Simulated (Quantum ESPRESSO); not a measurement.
# GaN (F-43m): functionals and potentials for phonons, part 3 of 4

How much do the vibrations of GaN (F-43m) move from one level of theory to another?

Quantum ESPRESSO 7.5; DFT LDA, scalar-relativistic, plane waves, PseudoDojo norm-conserving pseudopotentials.

So far, mean static dielectric tensor (ions relaxed, fixed cell): step 6 (modes with the sum rule) 10.1.

### Step 10. Zone-centre response, PBE, PseudoDojo NC

Level of this step: DFT PBE, scalar-relativistic, plane waves, PseudoDojo norm-conserving pseudopotentials (Quantum ESPRESSO).

It starts from a fresh copy of the ground state of step 9.

Input file ph.in:

```
phonons
&inputph
   prefix = 'x'
   outdir = './tmp'
   fildyn = 'g.dyn'
   tr2_ph = 1.0d-18
   epsil = .true.
/
0.000000000000 0.000000000000 0.000000000000
```

Started as:

```sh
> OMP_NUM_THREADS=1 mpirun -n 4 ph.x -nk 4 -in ph.in > ph.out
```

Output:

```text
[banners, grids, parts of the stress and lines that vanish by symmetry left out]
[banner, memory and clock lines left out]
Program PHONON v.7.5

[...]
Exchange-correlation= PBE
                           (   1   4   3   4   0   0   0)
[...]
kinetic-energy cut-off    =      84.0000  Ry
     charge density cut-off    =     336.0000  Ry
     convergence threshold     =      1.0E-18
[...]
Exchange-correlation= PBE
                           (   1   4   3   4   0   0   0)
[...]
q = (   0.0000000   0.0000000   0.0000000 )
     25 Sym.Ops. (with q -> -q+G )
     G cutoff =  314.5627  (  16529 G-vectors)     FFT grid: ( 36, 36, 36)
     number of k points=    72
[...]
Mode symmetry, T_d (-43m)  point group:
[...]
Dielectric constant
[...]
End of electric fields calculation
          Dielectric constant in cartesian axis
          (       6.179337738      -0.000000000      -0.000000000 )
[...]
Ey  (       -0.00000        2.69759        0.00000 )
      Ez  (       -0.00000        0.00000        2.69759 )
           atom    2  N     Mean Z*:       -2.69892
      Ex  (       -2.69892        0.00000       -0.00000 )
      Ey  (        0.00000       -2.69892        0.00000 )
      Ez  (       -0.00000        0.00000       -2.69892 )
          Effective charges Sum: Mean:       -0.00133
[...]
Effective charges (d Force / dE) in cartesian axis with asr applied:
           atom    1  Ga    Mean Z*:        2.69826
[...]
atom    2  N     Mean Z*:       -2.69826
[...]
q = (    0.000000000   0.000000000   0.000000000 )
[...]
freq (    1) =       0.050515 [THz] =       1.684994 [cm-1]
     freq (    2) =       0.050515 [THz] =       1.684994 [cm-1]
     freq (    3) =       0.050515 [THz] =       1.684994 [cm-1]
     freq (    4) =      15.516770 [THz] =     517.583721 [cm-1]
     freq (    5) =      15.516770 [THz] =     517.583721 [cm-1]
     freq (    6) =      15.516770 [THz] =     517.583721 [cm-1]
[...]
Mode symmetry, T_d (-43m)  point group:
     freq (   1-   3) =          1.7  [cm-1]   --> T_2  G_15 P_4   I+R
     freq (   4-   6) =        517.6  [cm-1]   --> T_2  G_15 P_4   I+R
```

It took 3.8 min on 4 MPI ranks of Arm Neoverse V1, shared host.

Numbers from this step:

| Quantity | Value |
| --- | --- |
| miss of the charge sum rule | 0.001330 e |
| largest acoustic frequency at the zone centre before the sum rule | 1.68 cm⁻¹ |
| highest optical zone-centre mode (no LO-TO term) | 517.6 cm⁻¹ |
| lowest optical zone-centre mode | 517.6 cm⁻¹ |
| mean high-frequency dielectric constant | 6.179 |
| largest Born charge in size (third of the trace) | 2.699 e |

Born charge (rows field, columns displacement), before the sum rule (e), principal values of the symmetric part by kind of site:

```csv
atom,atoms with these values,low,middle,high,mean
Ga1,1,2.70,2.70,2.70,2.70
N2,1,-2.70,-2.70,-2.70,-2.70
```

In full for N2:

```
-2.70  0.00  0.00
 0.00 -2.70  0.00
 0.00  0.00 -2.70
```

The acoustic modes at Γ come out as far as 1.7 cm⁻¹ from zero, where they should vanish, a small numerical error; the Born charges miss their sum rule by 0.0013 e, which is good.

### Step 11. Zone-centre analysis, PBE, PseudoDojo NC

Input file dynmat.in:

```
&input
   fildyn = 'g.dyn'
   asr = 'simple'
   fileig = 'dynmat.eig'
   lperm = .true.
/
```

Started as:

```sh
> dynmat.x -in dynmat.in > dynmat.out
```

Output:

```text
[banners, grids, parts of the stress and lines that vanish by symmetry left out]
[banner, memory and clock lines left out]
Program DYNMAT v.7.5

     Reading Dynamical Matrix from file g.dyn
     ...Force constants read
     ...epsilon and Z* read
     A direction for q was not specified:TO-LO splitting will be absent

     Polarizability (A^3 units)
     multiply by 0.366778 for Clausius-Mossotti correction
         9.703854   -0.000000    0.000000
        -0.000000    9.703854   -0.000000
[...]
IR activities are in (D/A)^2/amu units

# mode   [cm-1]    [THz]      IR
    1     -0.00   -0.0000    0.0000
    2      0.00    0.0000    0.0000
    3      0.00    0.0000    0.0000
    4    517.58   15.5166   14.4011
    5    517.58   15.5166   14.4011
    6    517.58   15.5166   14.4011

Electronic dielectric permittivity tensor (relative, adimensional)
[...]
... with zone-center polar mode contributions
[...]
-0.000000   11.049201   -0.000000
         0.000000   -0.000000   11.049201
```

It took 0.47 s on 1 thread.

Numbers from this step:

```yaml
mean_static_dielectric_constant: 11.05
```

Unit eigenvectors of the mass-weighted matrix after the sum rule; no LO-TO term. The modes at Γ (shares of kinetic energy by element, %):

```csv
mode,frequency (cm⁻¹),symmetry,Ga %,N %
1,0.0,acoustic,83,17
2,0.0,acoustic,83,17
3,0.0,acoustic,83,17
4,517.6,T2,17,83
5,517.6,T2,17,83
6,517.6,T2,17,83
```

With PBE and PseudoDojo NC the highest optical mode lies at 518 cm⁻¹, -6.6 % from the first level, in a cell 6.7 % larger.

### Step 12. A frozen mode, PBE, PseudoDojo NC

The atoms are moved along one mode, by 0.015 Å at most in any Cartesian component, and the restoring forces give its frequency without the response code: a check of the response kernel of this functional.

Input file frozen.in:

```
&control
   calculation = 'scf'
   prefix = 'x'
   outdir = './tmp'
   pseudo_dir = './pseudo'
   tprnfor = .true.
/
&system
   ibrav = 0
   nat = 2
   ntyp = 2
   ecutwfc = 84.0
   occupations = 'fixed'
   nbnd = 11
/
&electrons
   conv_thr = 1.0d-11
   mixing_beta = 0.7
   electron_maxstep = 100
/
ATOMIC_SPECIES
 Ga     69.7230  Ga.upf
 N      14.0070  N.upf
CELL_PARAMETERS angstrom
    -2.274835301    0.000000000    2.274835301
     0.000000000    2.274835301    2.274835301
    -2.274835301    2.274835301    0.000000000
ATOMIC_POSITIONS crystal
 Ga     0.001052570  -0.001052570   0.000272164
 N      0.744760622   0.755239378   0.748645494
K_POINTS automatic
 12 12 12 0 0 0
```

Started as:

```sh
> OMP_NUM_THREADS=1 mpirun -n 4 pw.x -nk 4 -in frozen.in > frozen.out
```

Output:

```text
[banner, memory and clock lines left out]
Program PWSCF v.7.5

     G-vector sticks info

     bravais-lattice index     =            0
     lattice parameter (alat)  =       6.0794  a.u.
     unit-cell volume          =     158.8826 (a.u.)^3
     number of atoms/cell      =            2
     number of atomic types    =            2
     number of electrons       =        18.00
     number of Kohn-Sham states=           11
     kinetic-energy cutoff     =      84.0000  Ry
     charge density cutoff     =     336.0000  Ry
     scf convergence threshold =      1.0E-11
     mixing beta               =       0.7000
     number of iterations used =            8  plain     mixing
     Exchange-correlation= PBE
                           (   1   4   3   4   0   0   0)

     celldm(1)=   6.079443  celldm(2)=   0.000000  celldm(3)=   0.000000
     celldm(4)=   0.000000  celldm(5)=   0.000000  celldm(6)=   0.000000

     crystal axes: (cart. coord. in units of alat)
               a(1) = (  -0.707107   0.000000   0.707107 )
               a(2) = (   0.000000   0.707107   0.707107 )
               a(3) = (  -0.707107   0.707107   0.000000 )

     reciprocal axes: (cart. coord. in units 2 pi/alat)
               b(1) = ( -0.707107 -0.707107  0.707107 )
               b(2) = (  0.707107  0.707107  0.707107 )
               b(3) = ( -0.707107  0.707107 -0.707107 )

     PseudoPot. # 1 for Ga read from file:
     ./pseudo/Ga.upf
     Pseudo is Norm-conserving + core correction, Zval = 13.0
     Using radial grid of 1902 points,  6 beta functions with:
                l(1) =   0
                l(2) =   0
                l(3) =   1
                l(4) =   1
                l(5) =   2
                l(6) =   2

     PseudoPot. # 2 for N  read from file:
     ./pseudo/N.upf
     Pseudo is Norm-conserving + core correction, Zval =  5.0
     Using radial grid of 1058 points,  4 beta functions with:
                l(1) =   0
                l(2) =   0
                l(3) =   1
                l(4) =   1

     atomic species   valence    mass     pseudopotential
     Ga               13.00    69.72300     Ga( 1.00)
     N                 5.00    14.00700     N ( 1.00)

     No symmetry found

   Cartesian axes

     site n.     atom                  positions (alat units)
         1        Ga     tau(   1) = (  -0.0009367  -0.0005518   0.0000000  )
         2        N      tau(   2) = (  -1.0559976   1.0634072   1.0606602  )

     number of k points=   868

     Number of k-points >= 100: set verbosity='high' to print them.

     Dense  grid:    16529 G-vectors     FFT dimensions: (  36,  36,  36)

     Initial potential from superposition of free atoms

     starting charge      17.9973, renormalised to      18.0000
     Starting wfcs are   13 randomized atomic wfcs

     per-process dynamical memory:    93.6 Mb

     Self-consistent Calculation

     iteration #  1     ecut=    84.00 Ry     beta= 0.70
     Davidson diagonalization with overlap
     ethr =  1.00E-02,  avg # of iterations =  3.0

     total energy              =    -173.51736668 Ry
     estimated scf accuracy    <       0.51988894 Ry

     iteration #  2     ecut=    84.00 Ry     beta= 0.70
     Davidson diagonalization with overlap
     ethr =  2.89E-03,  avg # of iterations =  2.6

     total energy              =    -173.67119463 Ry
     estimated scf accuracy    <       0.51631144 Ry

     iteration #  3     ecut=    84.00 Ry     beta= 0.70
     Davidson diagonalization with overlap
     ethr =  2.87E-03,  avg # of iterations =  2.0

     negative rho (up, down):  7.144E-07 0.000E+00

     total energy              =    -173.75740800 Ry
     estimated scf accuracy    <       0.00397401 Ry

     iteration #  4     ecut=    84.00 Ry     beta= 0.70
     Davidson diagonalization with overlap
     ethr =  2.21E-05,  avg # of iterations =  4.8

     total energy              =    -173.75990865 Ry
     estimated scf accuracy    <       0.00749724 Ry

     iteration #  5     ecut=    84.00 Ry     beta= 0.70
     Davidson diagonalization with overlap
     ethr =  2.21E-05,  avg # of iterations =  2.0

     total energy              =    -173.76039915 Ry
     estimated scf accuracy    <       0.00070041 Ry

     iteration #  6     ecut=    84.00 Ry     beta= 0.70
     Davidson diagonalization with overlap
     ethr =  3.89E-06,  avg # of iterations =  2.0

     total energy              =    -173.76037855 Ry
     estimated scf accuracy    <       0.00019729 Ry

     iteration #  7     ecut=    84.00 Ry     beta= 0.70
     Davidson diagonalization with overlap
     ethr =  1.10E-06,  avg # of iterations =  2.1

     total energy              =    -173.76039867 Ry
     estimated scf accuracy    <       0.00001719 Ry

     iteration #  8     ecut=    84.00 Ry     beta= 0.70
     Davidson diagonalization with overlap
     ethr =  9.55E-08,  avg # of iterations =  3.2

     total energy              =    -173.76040469 Ry
     estimated scf accuracy    <       0.00000019 Ry

     iteration #  9     ecut=    84.00 Ry     beta= 0.70
     Davidson diagonalization with overlap
     ethr =  1.05E-09,  avg # of iterations =  3.7

     total energy              =    -173.76040404 Ry
     estimated scf accuracy    <       0.00000227 Ry

     iteration # 10     ecut=    84.00 Ry     beta= 0.70
     Davidson diagonalization with overlap
     ethr =  1.05E-09,  avg # of iterations =  3.0

     total energy              =    -173.76040439 Ry
     estimated scf accuracy    <       0.00000002 Ry

     iteration # 11     ecut=    84.00 Ry     beta= 0.70
     Davidson diagonalization with overlap
     ethr =  1.26E-10,  avg # of iterations =  3.0

     total energy              =    -173.76040440 Ry
     estimated scf accuracy    <          1.7E-09 Ry

     iteration # 12     ecut=    84.00 Ry     beta= 0.70
     Davidson diagonalization with overlap
     ethr =  9.45E-12,  avg # of iterations =  2.0

     total energy              =    -173.76040440 Ry
     estimated scf accuracy    <          6.3E-11 Ry

     iteration # 13     ecut=    84.00 Ry     beta= 0.70
     Davidson diagonalization with overlap
     ethr =  3.51E-13,  avg # of iterations =  3.1

     total energy              =    -173.76040440 Ry
     estimated scf accuracy    <          5.2E-11 Ry

     iteration # 14     ecut=    84.00 Ry     beta= 0.70
     Davidson diagonalization with overlap
     ethr =  2.89E-13,  avg # of iterations =  2.0

     End of self-consistent calculation

     Number of k-points >= 100: set verbosity='high' to print the bands.

     highest occupied, lowest unoccupied level (ev):    10.1828   11.7156

!    total energy              =    -173.76040440 Ry
     estimated scf accuracy    <          3.1E-12 Ry

     The total energy is the sum of the following terms:
     one-electron contribution =     -54.31306097 Ry
     hartree contribution      =      44.22695517 Ry
     xc contribution           =     -48.09689426 Ry
     ewald contribution        =    -115.57740435 Ry

     convergence has been achieved in  14 iterations

     Forces acting on atoms (cartesian axes, Ry/au):

     atom    1 type  1   force =     0.00805121    0.00474923   -0.00037238
     atom    2 type  2   force =    -0.00805121   -0.00474923    0.00037238

     Total force =     0.013230     Total SCF correction =     0.000004

     XML data file, charge density, pseudopotentials, collected wavefunctions
```

The job ended after 2 min (4 MPI ranks; 7.8 min of CPU time).

This step gave:

| Item | Value |
| --- | --- |
| gap on the k-mesh | 1.533 eV |
| frequency from the forces | 517.7 cm⁻¹ |
| frequency from linear response | 517.6 cm⁻¹ |

The forces give 517.7 cm⁻¹ against 517.6 cm⁻¹ from linear response after the sum rule.

### Step 13. Relaxing the cell and atoms, rVV10, GBRV ultrasoft

The potential files change with the level, under the same file names as before; they were made for another functional, which input_dft overrides.

This step: DFT rVV10, scalar-relativistic, plane waves, GBRV ultrasoft pseudopotentials (Quantum ESPRESSO 7.5).

Input file relax.in:

```
&control
   calculation = 'vc-relax'
   prefix = 'x'
   outdir = './tmp'
   pseudo_dir = './pseudo'
   tprnfor = .true.
   tstress = .true.
   forc_conv_thr = 2.0d-05
   etot_conv_thr = 1.0d-07
   nstep = 40
/
&system
   ibrav = 0
   nat = 2
   ntyp = 2
   ecutwfc = 54
   ecutrho = 324.0
   input_dft = 'rvv10'
   occupations = 'fixed'
   nbnd = 14
/
&electrons
   conv_thr = 1.0d-11
   mixing_beta = 0.7
   electron_maxstep = 100
/
&ions
/
&cell
   press_conv_thr = 0.2
/
ATOMIC_SPECIES
 Ga     69.7230  Ga.upf
 N      14.0070  N.upf
CELL_PARAMETERS angstrom
    -2.226472963    0.000000000    2.226472963
     0.000000000    2.226472963    2.226472963
    -2.226472963    2.226472963    0.000000000
ATOMIC_POSITIONS crystal
 Ga     0.000000000   0.000000000   0.000000000
 N      0.750000000   0.750000000   0.750000000
K_POINTS automatic
 10 10 10 0 0 0
```

Started as:

```sh
> OMP_NUM_THREADS=1 mpirun -n 4 pw.x -nk 4 -in relax.in > relax.out
```

Output:

```text
[banners, grids, parts of the stress and lines that vanish by symmetry left out]
[banner, memory and clock lines left out]
Program PWSCF v.7.5

[...]
Exchange-correlation= RVV10
                           (   1   4  13   4  26   0   0)
[...]
kinetic-energy cutoff     =      54.0000  Ry
     charge density cutoff     =     324.0000  Ry
     scf convergence threshold =      1.0E-11
[...]
energy convergence thresh.=      1.0E-07
     force convergence thresh. =      2.0E-05
     press convergence thresh. =      2.0E-01
     Exchange-correlation= RVV10
                           (   1   4  13   4  26   0   0)
[...]
24 Sym. Ops. (no inversion) found
[...]
number of k points=    47
[...]
End of self-consistent calculation
[...]
highest occupied, lowest unoccupied level (ev):    11.4859   13.3752
!    total energy              =    -435.84217194 Ry
[...]
kinetic-energy cutoff     =      54.0000  Ry
     charge density cutoff     =     324.0000  Ry
     scf convergence threshold =      1.0E-13
[...]
press convergence thresh. =      2.0E-01
     Exchange-correlation= RVV10
                           (   1   4  13   4  26   0   0)
[...]
24 Sym. Ops. (no inversion) found
[...]
number of k points=    47
[...]
End of self-consistent calculation
[...]
highest occupied, lowest unoccupied level (ev):    10.1510   11.5002
!    total energy              =    -435.84883249 Ry
[...]
convergence has been achieved in  13 iterations
[...]
atom    1 type  1   force =     0.00000000    0.00000000   -0.00000000
     atom    2 type  2   force =     0.00000000    0.00000000   -0.00000000
     Total force =     0.000000     Total SCF correction =     0.000000
[...]
total   stress  (Ry/bohr**3)                   (kbar)     P=        0.80
[...]
XML data file, charge density, pseudopotentials, collected wavefunctions
```

Wall time 26 s (4 MPI ranks); 1.7 min of CPU time.

Step by step:

```csv
step,energy less that of the first step (eV),largest force (eV/Å),pressure (GPa),volume (Å³)
1,0.0000,0.0000,16.18,22.07
2,-0.0875,0.0000,-0.08,23.95
3,-0.0875,0.0000,-0.01,23.94
4,-0.0875,0.0000,0.00,23.94
5,-0.0906,0.0000,0.08,23.94
```

```csv
"conventional cell, symmetrised",before,after,change
a (Å),4.453,4.575,+2.7 %
b (Å),4.453,4.575,+2.7 %
c (Å),4.453,4.575,+2.7 %
volume (Å³/atom),11.04,11.97,+8.4 %
```

The relaxed structure:

```
CELL_PARAMETERS angstrom
-2.28736 0.00000 2.28736
0.00000 2.28736 2.28736
-2.28736 2.28736 0.00000
ATOMIC_POSITIONS crystal
Ga 0.00000 0.00000 0.00000
N 0.75000 0.75000 0.75000
```

Read from the output:

```
volume per atom   : 11.97 Å³
pressure          : 0.08 GPa
gap on the k-mesh : 1.349 eV
```

The volume changes by +8.4 % from the cell with which this run began.

### Step 14. Self-consistent run for the response, rVV10, GBRV ultrasoft

Input file scf.in:

```
&control
   calculation = 'scf'
   prefix = 'x'
   outdir = './tmp'
   pseudo_dir = './pseudo'
   tprnfor = .true.
   tstress = .true.
/
&system
   ibrav = 0
   nat = 2
   ntyp = 2
   ecutwfc = 45.0
   ecutrho = 270.0
   input_dft = 'rvv10'
   occupations = 'fixed'
   nbnd = 14
/
&electrons
   conv_thr = 1.0d-12
   mixing_beta = 0.7
   electron_maxstep = 100
/
ATOMIC_SPECIES
 Ga     69.7230  Ga.upf
 N      14.0070  N.upf
CELL_PARAMETERS angstrom
    -2.287364651    0.000000000    2.287364651
     0.000000000    2.287364651    2.287364651
    -2.287364651    2.287364651    0.000000000
ATOMIC_POSITIONS crystal
 Ga     0.000000000   0.000000000   0.000000000
 N      0.750000000   0.750000000   0.750000000
K_POINTS automatic
 12 12 12 0 0 0
```

Started as:

```sh
> OMP_NUM_THREADS=1 mpirun -n 4 pw.x -nk 4 -in scf.in > scf.out
```

Output:

```text
[banners, grids, parts of the stress and lines that vanish by symmetry left out]
[banner, memory and clock lines left out]
Program PWSCF v.7.5

[...]
Exchange-correlation= RVV10
                           (   1   4  13   4  26   0   0)
[...]
kinetic-energy cutoff     =      45.0000  Ry
     charge density cutoff     =     270.0000  Ry
     scf convergence threshold =      1.0E-12
[...]
Exchange-correlation= RVV10
                           (   1   4  13   4  26   0   0)
[...]
24 Sym. Ops. (no inversion) found
[...]
number of k points=    72
[...]
End of self-consistent calculation
[...]
highest occupied, lowest unoccupied level (ev):    10.1514   11.5004
!    total energy              =    -435.84750016 Ry
[...]
convergence has been achieved in  12 iterations
[...]
atom    1 type  1   force =     0.00000000    0.00000000    0.00000000
     atom    2 type  2   force =     0.00000000    0.00000000    0.00000000
     Total force =     0.000000     Total SCF correction =     0.000000
[...]
total   stress  (Ry/bohr**3)                   (kbar)     P=       -4.21
[...]
XML data file, charge density, pseudopotentials, collected wavefunctions
```

Wall time 8.6 s (4 MPI ranks); 34 s of CPU time.

This step gave:

* pressure: -0.421 GPa

[end of part 3 of 4]

[Host names and launcher messages were left out of these logs when they were recorded.]

[Logs are printed without paths, hosts, clocks, repeated set-up lines and the standing remarks that a program may print on its own settings, such as how far it seeks lower states.]

[Hosts, paths, dates, database ids (printed as entryN), source tags and the programs' standing remarks are cut or masked in the printed files.]
